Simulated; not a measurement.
# The self-interstitial Mg_i (6-fold void) in MgSc2S4 (Fd-3m) at charge +1

How does the lattice of MgSc2S4 (Fd-3m) respond to Mg_i (6-fold void) at charge +1, and which states lie at the filling edge? The model is a cell of 56 host atoms with 1 Mg put in.

Main program and level: unnamed code; plane-wave PAW DFT, PBEsol; relaxation and single points of a defect supercell at fixed charge in a uniform background.

## (1) Set-up

The cell holds 57 atoms: 9 Mg, 16 Sc and 32 S. Cell: a = 10.581 Å, b = 10.581 Å, c = 10.581 Å, α = 90.0°, β = 90.0°, γ = 90.0°. It derives from MgSc2S4 (space group Fd-3m). Nearest the centre at fractional (0.250, 0.250, 0.008): Mg57 at 0.00 Å, S49 at 2.30 Å, S29 at 2.30 Å, S25 at 2.30 Å, S53 at 2.30 Å, Sc21 at 2.34 Å, Sc17 at 2.34 Å, Mg5 at 2.56 Å. The cell carries charge +1.

Known beforehand: the electronic dielectric constant, 6.61, and the static one, 15.67, from a response run on this crystal (DFPT, PBEsol) at that run's own cell.

The cell's shortest repeat is 10.6 Å.

The run is spin-polarised, with the moment locked to 1 μB.

## (2) Geometry, PBEsol

Each atom starts 0.05 Å or so off its site in a random direction: a symmetric start keeps its symmetry, and would miss off-centre moves and Jahn–Teller distortions. Forces are taken at one point at (¼, ¼, ¼). The cell holds 1 electron fewer than the neutral one, with a uniform background that keeps it neutral on the whole. The electron count is odd, so at least one spin is unpaired; this run locks the moment at 1 μB.

Contents of qp1_M1.relax/input.yaml:

```yaml
crystal:
  lattice:
    - [10.58071308, 0.0, 0.0]
    - [0.0, 10.58071308, 0.0]
    - [0.0, 0.0, 10.58071308]
  atoms:
    - { symbol: Mg, position: [0.0, 0.0, 0.0] }
    - { symbol: Mg, position: [0.0, 0.5, 0.5] }
    - { symbol: Mg, position: [0.5, 0.0, 0.5] }
    - { symbol: Mg, position: [0.5, 0.5, 0.0] }
    - { symbol: Mg, position: [0.25, 0.25, 0.25] }
    - { symbol: Mg, position: [0.25, 0.75, 0.75] }
    - { symbol: Mg, position: [0.75, 0.25, 0.75] }
    - { symbol: Mg, position: [0.75, 0.75, 0.25] }
    - { symbol: Sc, position: [0.125, 0.125, 0.625] }
    - { symbol: Sc, position: [0.125, 0.625, 0.125] }
    - { symbol: Sc, position: [0.625, 0.125, 0.125] }
    - { symbol: Sc, position: [0.625, 0.625, 0.625] }
    - { symbol: Sc, position: [0.375, 0.375, 0.625] }
    - { symbol: Sc, position: [0.375, 0.875, 0.125] }
    - { symbol: Sc, position: [0.875, 0.375, 0.125] }
    - { symbol: Sc, position: [0.875, 0.875, 0.625] }
    - { symbol: Sc, position: [0.375, 0.125, 0.875] }
    - { symbol: Sc, position: [0.375, 0.625, 0.375] }
    - { symbol: Sc, position: [0.875, 0.125, 0.375] }
    - { symbol: Sc, position: [0.875, 0.625, 0.875] }
    - { symbol: Sc, position: [0.125, 0.375, 0.875] }
    - { symbol: Sc, position: [0.125, 0.875, 0.375] }
    - { symbol: Sc, position: [0.625, 0.375, 0.375] }
    - { symbol: Sc, position: [0.625, 0.875, 0.875] }
    - { symbol: S, position: [0.38308278, 0.11691722, 0.11691722] }
    - { symbol: S, position: [0.38308278, 0.61691722, 0.61691722] }
    - { symbol: S, position: [0.88308278, 0.11691722, 0.61691722] }
    - { symbol: S, position: [0.88308278, 0.61691722, 0.11691722] }
    - { symbol: S, position: [0.36691722, 0.36691722, 0.86691722] }
    - { symbol: S, position: [0.36691722, 0.86691722, 0.36691722] }
    - { symbol: S, position: [0.86691722, 0.36691722, 0.36691722] }
    - { symbol: S, position: [0.86691722, 0.86691722, 0.86691722] }
    - { symbol: S, position: [0.36691722, 0.13308278, 0.63308278] }
    - { symbol: S, position: [0.36691722, 0.63308278, 0.13308278] }
    - { symbol: S, position: [0.86691722, 0.13308278, 0.13308278] }
    - { symbol: S, position: [0.86691722, 0.63308278, 0.63308278] }
    - { symbol: S, position: [0.11691722, 0.11691722, 0.38308278] }
    - { symbol: S, position: [0.11691722, 0.61691722, 0.88308278] }
    - { symbol: S, position: [0.61691722, 0.11691722, 0.88308278] }
    - { symbol: S, position: [0.61691722, 0.61691722, 0.38308278] }
    - { symbol: S, position: [0.38308278, 0.38308278, 0.38308278] }
    - { symbol: S, position: [0.38308278, 0.88308278, 0.88308278] }
    - { symbol: S, position: [0.88308278, 0.38308278, 0.88308278] }
    - { symbol: S, position: [0.88308278, 0.88308278, 0.38308278] }
    - { symbol: S, position: [0.13308278, 0.36691722, 0.63308278] }
    - { symbol: S, position: [0.13308278, 0.86691722, 0.13308278] }
    - { symbol: S, position: [0.63308278, 0.36691722, 0.13308278] }
    - { symbol: S, position: [0.63308278, 0.86691722, 0.63308278] }
    - { symbol: S, position: [0.13308278, 0.13308278, 0.86691722] }
    - { symbol: S, position: [0.13308278, 0.63308278, 0.36691722] }
    - { symbol: S, position: [0.63308278, 0.13308278, 0.36691722] }
    - { symbol: S, position: [0.63308278, 0.63308278, 0.86691722] }
    - { symbol: S, position: [0.11691722, 0.38308278, 0.11691722] }
    - { symbol: S, position: [0.11691722, 0.88308278, 0.61691722] }
    - { symbol: S, position: [0.61691722, 0.38308278, 0.61691722] }
    - { symbol: S, position: [0.61691722, 0.88308278, 0.11691722] }
  supercell: [1, 1, 1]
  defects: [{ interstitial: { symbol: Mg, position: [0.25, 0.25, 0.007651] } }]
total_charge: 1
basis:
  ecutwfc: 420
  xc_grid: 2
hamiltonian:
  xc: pbesol
kpoints:
  mp_grid: { grid: [1, 1, 1], shift: [0.25, 0.25, 0.25] }
magnetization:
  spin_polarized: true
  initial_magnetization: 1
  spin_locking: { lock_magnetization: hard }
scf:
  occupations: { method: fixed }
  max_iter: 60
output:
  forces: true
  charged_corrections: { epsilon: 6.61, static_epsilon: 15.67 }
relax:
  f_tol: 0.02
  max_steps: 80
  random_displacement: { amplitude: 0.05, seed: 7841 }
checkpoint:
  write: "../qp1_M1.relax.run"
  compress: false
  write_wavefunctions: true
  write_every: 100000
```

Run with:

```sh
$ dft run input.yaml --threads 4 --pin off --max-ram 14131MiB --backend cpu --events-out ev --progress --plain --runs-dir out
```

Numbers of over 12 decimals in the logs are rounded to 6 here.

Log:

```text
[... repeated set-up lines and file paths are left out, and long positions are rounded to six places ...]
Engine: dft, aarch64-unknown-linux-gnu
Pseudopotentials: kind: paw
Pseudopotential: Mg, paw, valence charge 10, recommended cutoff 420 eV (normal), Mg.paw
Pseudopotential: Sc, paw, valence charge 11, recommended cutoff 420 eV (normal), Sc.paw
Pseudopotential: S, paw, valence charge 6, recommended cutoff 420 eV (normal), S.paw
Functional definition: PBEsol
  exchange = pbesol_x
  correlation = pbesol_c
Crystal: 57 atoms, lattice volume = 1184.527 Å³
Basis set: ecut = 420 eV, 23031 PW (Γ), exchange–correlation on 144×144×144 points (8 copies of the dense FFT grid, shifted against one another)
Bands: 286, of which v1, the nominal top of the filled ones, is band 229 counted from 1 (228 counted from 0)
Symmetry: 1 space group operations
k-points: 1
Non-local potential: Mg, projectors of the file, l = 0: 3, l = 1: 2, l = 2: 1
Non-local potential: Sc, projectors of the file, l = 0: 3, l = 1: 2, l = 2: 3, l = 3: 1
Non-local potential: S, projectors of the file, l = 0: 2, l = 1: 2, l = 2: 2
PAW form: soft (Blöchl's): semilocal exchange-correlation on the pseudo side does not see the compensation charge
PAW frozen core: Mg, regenerated for the run's functional, and the local potential with it (the file was generated under x = pbe(κ = 0.804, μ = 0.219515), c = pbe(β = 0.066725))
PAW frozen core: Sc, regenerated for the run's functional, and the local potential with it (the file was generated under x = pbe(κ = 0.804, μ = 0.219515), c = pbe(β = 0.066725))
PAW frozen core: S, regenerated for the run's functional, and the local potential with it (the file was generated under x = pbe(κ = 0.804, μ = 0.219515), c = pbe(β = 0.066725))
PAW one-centre angular grid: Mg, 110 points (default); XC on 64 Gauss nodes
PAW one-centre angular grid: Sc, 590 points (default); XC on 64 Gauss nodes
PAW one-centre angular grid: S, 110 points (default); XC on 64 Gauss nodes
Initial density: superposition of atomic densities (chi_scale 0.1, normalization cell, long waves kept (reshape's long-wave potential 0.16 eV rms))
Starting moments: Σ|m| = 1 μB on 57 of 57 sites
Initial wavefunctions: pseudopotential atomic-orbital guess
Functional: x = pbesol(κ = 0.804, μ = 0.123457), c = pbesol(β = 0.046)
SCF iter   1: F=—  HF=-79423.757785 eV  |F-HF|=—  |Δ(HF+E_count)|=         —  Δρ=2.44e-2 (↑2.44e-2 ↓2.18e-2)  dr2=6.17e1  dr2_m=2.29e-1  M=1.000 μB ∫|m|=1.018 μB  β_m=0.30  ethr=3.10e-3  ⟨swp⟩=5.0  Hψ=1576  notcnv=0  defer=108
preconditioner: auto → Resta (q_TF=auto, 2.328 Å⁻¹)  ε∞=7.1  [insulator: Δε(μ)=0.131 eV  Ē_g=7.027 eV  n_scr=250 (ndim 8)  ℏωp=17.3 eV  f_vac=0.000  ε∞_Penn≈7.1]
spin=Collinear: Resta preconditioning applied to the charge; magnetization (m = ρ↑ − ρ↓) channel mixes plain (no charge-response kernel on spin).
SCF iter   2: F=—  HF=-79416.464084 eV  |F-HF|=—  |Δ(HF+E_count)|=    7.29e0  Δρ=1.50e-2 (↑1.50e-2 ↓1.36e-2)  dr2=2.01e1  dr2_m=1.31e-1  M=1.000 μB ∫|m|=1.024 μB  β_m=0.42  ethr=3.10e-3  ⟨swp⟩=3.0  Hψ=1038  notcnv=0  defer=107
SCF iter   3: F=—  HF=-79413.701675 eV  |F-HF|=—  |Δ(HF+E_count)|=    2.76e0  Δρ=1.22e-2 (↑1.22e-2 ↓7.17e-3)  dr2=8.71e0  dr2_m=2.00e-1  M=1.000 μB ∫|m|=1.066 μB  β_m=0.41  ethr=3.10e-3  ⟨swp⟩=3.0  Hψ=1218  notcnv=0  defer=110
SCF iter   4: F=—  HF=-79412.654439 eV  |F-HF|=—  |Δ(HF+E_count)|=    1.05e0  Δρ=4.40e-3 (↑4.40e-3 ↓3.51e-3)  dr2=1.20e0  dr2_m=1.93e-2  M=1.000 μB ∫|m|=1.067 μB  β_m=0.56  ethr=1.90e-3  ⟨swp⟩=3.0  Hψ=1298  notcnv=0  defer=107
SCF iter   5: F=—  HF=-79412.606069 eV  |F-HF|=—  |Δ(HF+E_count)|=   4.84e-2  Δρ=3.44e-3 (↑3.44e-3 ↓1.44e-3)  dr2=5.38e-1  dr2_m=2.11e-2  M=1.000 μB ∫|m|=1.106 μB  β_m=0.59  ethr=2.63e-4  ⟨swp⟩=4.0  Hψ=926  notcnv=0  defer=111
SCF iter   6: F=—  HF=-79412.592480 eV  |F-HF|=—  |Δ(HF+E_count)|=   1.36e-2  Δρ=1.15e-3 (↑1.15e-3 ↓8.04e-4)  dr2=7.53e-2  dr2_m=1.37e-3  M=1.000 μB ∫|m|=1.107 μB  β_m=0.64  ethr=1.18e-4  ⟨swp⟩=3.0  Hψ=1040  notcnv=0  defer=110
SCF iter   7: F=—  HF=-79412.609012 eV  |F-HF|=—  |Δ(HF+E_count)|=   1.65e-2  Δρ=4.43e-4 (↑4.43e-4 ↓3.06e-4)  dr2=1.04e-2  dr2_m=2.63e-4  M=1.000 μB ∫|m|=1.115 μB  β_m=0.81  ethr=1.65e-5  ⟨swp⟩=3.0  Hψ=668  notcnv=0  defer=111
SCF iter   8: F=—  HF=-79412.616338 eV  |F-HF|=—  |Δ(HF+E_count)|=   7.33e-3  Δρ=1.42e-4 (↑1.42e-4 ↓1.16e-4)  dr2=1.26e-3  dr2_m=1.10e-5  M=1.000 μB ∫|m|=1.116 μB  β_m=0.84  ethr=2.28e-6  ⟨swp⟩=3.0  Hψ=669  notcnv=0  defer=111
SCF iter   9: F=—  HF=-79412.618199 eV  |F-HF|=—  |Δ(HF+E_count)|=   1.86e-3  Δρ=5.28e-5 (↑5.28e-5 ↓4.32e-5)  dr2=1.78e-4  dr2_m=1.96e-6  M=1.000 μB ∫|m|=1.116 μB  β_m=0.83  ethr=2.75e-7  ⟨swp⟩=2.0  Hψ=951  notcnv=0  defer=111
SCF iter  10: F=—  HF=-79412.618267 eV  |F-HF|=—  |Δ(HF+E_count)|=   6.78e-5  Δρ=4.02e-5 (↑4.02e-5 ↓1.72e-5)  dr2=6.80e-5  dr2_m=3.29e-6  M=1.000 μB ∫|m|=1.116 μB  β_m=0.80  ethr=3.89e-8  ⟨swp⟩=2.5  Hψ=894  notcnv=0  defer=111
SCF iter  11: F=-79412.618274 eV  HF=-79412.618272 eV  |F-HF|=1.89e-6  |Δ(HF+E_count)|=   5.03e-6  Δρ=7.55e-6 (↑7.55e-6 ↓6.95e-6)  dr2=3.22e-6  dr2_m=3.92e-8  M=1.000 μB ∫|m|=1.115 μB  ethr=2.19e-9  ⟨swp⟩=2.5  Hψ=1763  notcnv=0
SCF 1 converged in 11 iterations: F = -79412.618274 eV  dr2 = 3.22e-6
  greatest PAW one-centre occupation: 1.000 electrons in one spin orbital (limit 2), on the Mg atom at site 56 (counted from 0), in its partial waves of l = 1
relax step   1: F+E_penalty+E_count = -79412.61827383 eV  Δ(F+E_penalty+E_count) = +0.000e0 eV  max|allowed force component| = 3.205e0 eV/Å  Δτ_max = 0.0000 Å  (11 SCF iters, dr2 threshold 1.00e-5 eV, accepted)
[... the SCF cycles and remarks between the steps are left out from here to the last step ...]
relax step   2: F+E_penalty+E_count = -79414.88722882 eV  Δ(F+E_penalty+E_count) = -2.269e0 eV  max|allowed force component| = 1.564e0 eV/Å  Δτ_max = 0.1941 Å  (7 SCF iters, dr2 threshold 1.00e-4 eV, accepted)
relax step   3: F+E_penalty+E_count = -79415.49102871 eV  Δ(F+E_penalty+E_count) = -6.038e-1 eV  max|allowed force component| = 2.933e-1 eV/Å  Δτ_max = 0.1927 Å  (6 SCF iters, dr2 threshold 1.00e-4 eV, accepted)
relax step   4: F+E_penalty+E_count = -79415.56709347 eV  Δ(F+E_penalty+E_count) = -7.606e-2 eV  max|allowed force component| = 1.143e-1 eV/Å  Δτ_max = 0.1105 Å  (7 SCF iters, dr2 threshold 5.38e-6 eV, accepted)
relax step   5: F+E_penalty+E_count = -79415.57939341 eV  Δ(F+E_penalty+E_count) = -1.230e-2 eV  max|allowed force component| = 5.431e-2 eV/Å  Δτ_max = 0.0432 Å  (7 SCF iters, dr2 threshold 8.16e-7 eV, accepted)
relax step   6: F+E_penalty+E_count = -79415.58029747 eV  Δ(F+E_penalty+E_count) = -9.041e-4 eV  max|allowed force component| = 1.644e-2 eV/Å  Δτ_max = 0.0060 Å  (5 SCF iters, dr2 threshold 4.48e-7 eV, accepted)
iter 1 solved again at ethr=4.98e-11 eV; its pass at ethr=3.10e-3 eV (dr2=2.28e-7 eV) is discarded
SCF iter   1: F=—  HF=-79415.580298 eV  |F-HF|=—  |Δ(HF+E_count)|=         —  Δρ=1.73e-6 (↑1.73e-6 ↓1.38e-6)  dr2=2.28e-7  dr2_m=1.56e-9  M=1.000 μB ∫|m|=1.094 μB  β_m=0.30  ethr=4.98e-11  ⟨swp⟩=1.0  Hψ=1396  notcnv=0  defer=104
SCF iter   2: F=-79415.580298 eV  HF=-79415.580298 eV  |F-HF|=7.26e-9  |Δ(HF+E_count)|=   2.02e-9  Δρ=1.02e-6 (↑1.02e-6 ↓9.77e-7)  dr2=8.85e-8  dr2_m=2.31e-10  M=1.000 μB ∫|m|=1.094 μB  ethr=2.19e-11  ⟨swp⟩=2.0  Hψ=1402  notcnv=0
SCF 7 converged in 2 iterations: F = -79415.580298 eV  dr2 = 8.85e-8
relax step   7: F+E_penalty+E_count = -79415.58029756 eV  Δ(F+E_penalty+E_count) = -8.655e-8 eV  max|allowed force component| = 1.645e-2 eV/Å  Δτ_max = 0.0000 Å  (2 SCF iters, accepted)
NSCF: frozen V_eff on 1 k-points
the band table was solved once a step of the walk had ended and its energy, with any forces and stress, was formed, with the checks that follow a solve (2443 applications of the Hamiltonian). They found nothing against the state; [...]
SCF converged after 2 iterations
Magnetization: 1.0000 μB (229.0000 up, 228.0000 down)
Absolute magnetization: 1.0943 μB (∫|ρ↑−ρ↓|, with the PAW one-centre terms)
Spin contamination: 0.0005 ħ² per cell (⟨S²⟩ above its minimum at these occupations)
Per-site moments (μB) at R_I (Å): [(0.00762133, 0.995344), (0.00627413, 0.994881), (0.00626273, 0.994801), [... 54 left out ...]
Free energy (F): -79415.580298 eV
Harris-Foulkes:  -79415.580298 eV  (|F-HF|=7.26e-9)
Internal energy: -79415.580298 eV  (E = F + TS)
E sigma→0 (E₀):  -79415.580298 eV
Fermi energy:    7.926191 (↑ 7.926191, ↓ 5.922415) eV
--- Per-component energies (eV) ---
  E_band       = -6081.957565
  E_kinetic    = 8319.437123
  E_local      = -34945.362938  (includes V_loc(G=0)·N_el)
  E_nonlocal   = 3073.211114
  E_hartree    = 12466.807842
  E_xc         = -5023.060982
  E_vxc        = -5234.338225  (∫ρ·V_xc dr)
  E_paw        = -36121.833078  (= ΣΔE_a)
  E_vpaw       = -2228.523310  (= ΣTr[D̂ρ^β])
  E_aug_tail   = 0.000183  (compensation charges beyond the density's cutoff)
  E_ewald      = -27189.356100
  E_core_change = 4.576539  (= ΣΔE_core)
  E_smearing   = -0.000000  (= −TS)
  E_closure    = 0.000000  (closes the sum)
  E_deformation_potential = 13.707090  (in the stress; not in F)
  Σ components = -79415.580298   (vs F -79415.580298, Δ=0.00e0)
--- Forces (eV/Å), atoms counted from 1 ---
  atom   1  Mg    -0.00156309     0.00144836    -0.00431087
  atom   2  Mg     0.00009203     0.00029735    -0.00731186
  [... 1 atom left out ...]
  atom   4  Mg    -0.00013442     0.00063352    -0.00578249
  atom   5  Mg     0.00048756    -0.00113641    -0.01644405
  [... 11 atoms left out ...]
  atom  17  Sc    -0.00596002     0.00728220    -0.00628014
  [... 3 atoms left out ...]
  atom  21  Sc     0.00515980    -0.00815081    -0.00830769
  [... 3 atoms left out ...]
  atom  25  S     -0.00295689     0.00198062     0.00653793
  [... 3 atoms left out ...]
  atom  29  S      0.00188626     0.00213737    -0.00620505
  [... 19 atoms left out ...]
  atom  49  S     -0.00193530    -0.00046694    -0.00671400
  [... 3 atoms left out ...]
  atom  53  S      0.00221687    -0.00360875     0.00566601
  [... 3 atoms left out ...]
  atom  57  Mg     0.00109990     0.00084113    -0.00224745
  max |Σ_I F_I| component: 2.60e-4 eV/Å
--- Charged-cell corrections in eV (Makov–Payne, q = +1.000 e, ε = 15.670) ---
  F (periodic)     = -79415.580298  (uncorrected; the corrections below are reported, never added to it)
  E_corr1          = +0.123209  (monopole, q²α_M/2εL)
  F Makov-Payne    = -79415.457088  (F + E_corr1; no measured alignment; for a localised charge, not one spread in a band: unchecked)
  no potential alignment in this run, which stands beside a crystal: run the host's input off dft write-host-input, and read the two finished runs by dft place-levels (neither reads a slab, a wire or a sheet, whose cell leaves a vacuum)
--- Band table (eV) ---
  k-point 0 ↑: bands = ["-68.4704", "-68.2332", "-68.2229", "-68.1997", [... 278 left out ...] "10.2709", "10.3122", "10.3424", "10.3705"]
  k-point 0 ↓: bands = ["-68.4668", "-68.2300", "-68.2191", "-68.1983", [... 278 left out ...] "10.2876", "10.3289", "10.3607", "10.3897"]
--- Relaxed structure (7 steps of the walk, 7 accepted, 0 SCFs on fresh bases) ---
  F+E_penalty+E_count = -79415.58029756 eV   max|allowed force component| = 1.645e-2 eV/Å
  atoms:
    - { symbol: Mg, position: [-0.000621, -0.000563, -0.000549] }
    - { symbol: Mg, position: [-0.005730, 0.506346, 0.495918] }
    [... 1 atom left out ...]
    - { symbol: Mg, position: [0.500484, 0.500558, -0.000735] }
    - { symbol: Mg, position: [0.250055, 0.250543, 0.292488] }
    [... 11 atoms left out ...]
    - { symbol: Sc, position: [0.391483, 0.108637, 0.845276] }
    [... 3 atoms left out ...]
    - { symbol: Sc, position: [0.108610, 0.391608, 0.845374] }
    [... 3 atoms left out ...]
    - { symbol: S, position: [0.384669, 0.116126, 0.132359] }
    [... 3 atoms left out ...]
    - { symbol: S, position: [0.362853, 0.362897, 0.867023] }
    [... 19 atoms left out ...]
    - { symbol: S, position: [0.136423, 0.136454, 0.865359] }
    [... 3 atoms left out ...]
    - { symbol: S, position: [0.116018, 0.384833, 0.132174] }
    [... 3 atoms left out ...]
    - { symbol: Mg, position: [0.248640, 0.248673, 0.026664] }
```

Elapsed: 3.6 min, on 4 threads of Arm Neoverse V1, shared host; peak memory 3.5 GiB.

The steps of the relaxation:

```
step  energy less that of the first step (eV)  largest force component (eV/Å)
   1                                   0.0000                          3.2054
   2                                  -2.2690                          1.5640
   3                                  -2.8728                          0.2933
   4                                  -2.9488                          0.1143
   5                                  -2.9611                          0.0543
   6                                  -2.9620                          0.0164
   7                                  -2.9620                          0.0164
```

The atoms that moved most (Å, from the sites as typed, ahead of the random displacement, the mean shift of all atoms taken out):

```
atom      dx      dy      dz  length
 Mg5  -0.001   0.003   0.446   0.446
Sc17   0.173  -0.176  -0.318   0.403
Sc21  -0.175   0.173  -0.317   0.402
Mg57  -0.016  -0.017   0.197   0.199
 S33  -0.003   0.006  -0.178   0.178
 S45   0.006  -0.003  -0.177   0.177
 S25   0.015  -0.011   0.159   0.161
 S53  -0.011   0.016   0.157   0.159
```

The largest force component ends at 0.0164 eV/Å, within the tolerance of 0.02 eV/Å. The energy fell by 2.96 eV, counted from the randomly displaced start.

Neighbours of Mg57 at the end:

```
atom  distance (Å)
 S25         2.300
 S53         2.300
 S49         2.394
 S29         2.403
 Mg5         2.813
Sc21         2.857
Sc17         2.857
 Mg1         3.741
 Mg4         3.780
```

(Part 1 of 2 ends here.)

[Logs are printed without paths, hosts, clocks, repeated set-up lines and the standing remarks that a program may print on its own settings, such as how far it seeks lower states.]

[Hosts, paths, dates, database ids (printed as entryN), source tags and the programs' standing remarks are cut or masked in the printed files.]

[A defect's name tells the site on which it was built; relaxed atoms can leave that site.]

[For some hosts the program warned that the k-mesh of the response run may be too coarse for force constants and the static dielectric constant; such warnings are not shown here.]
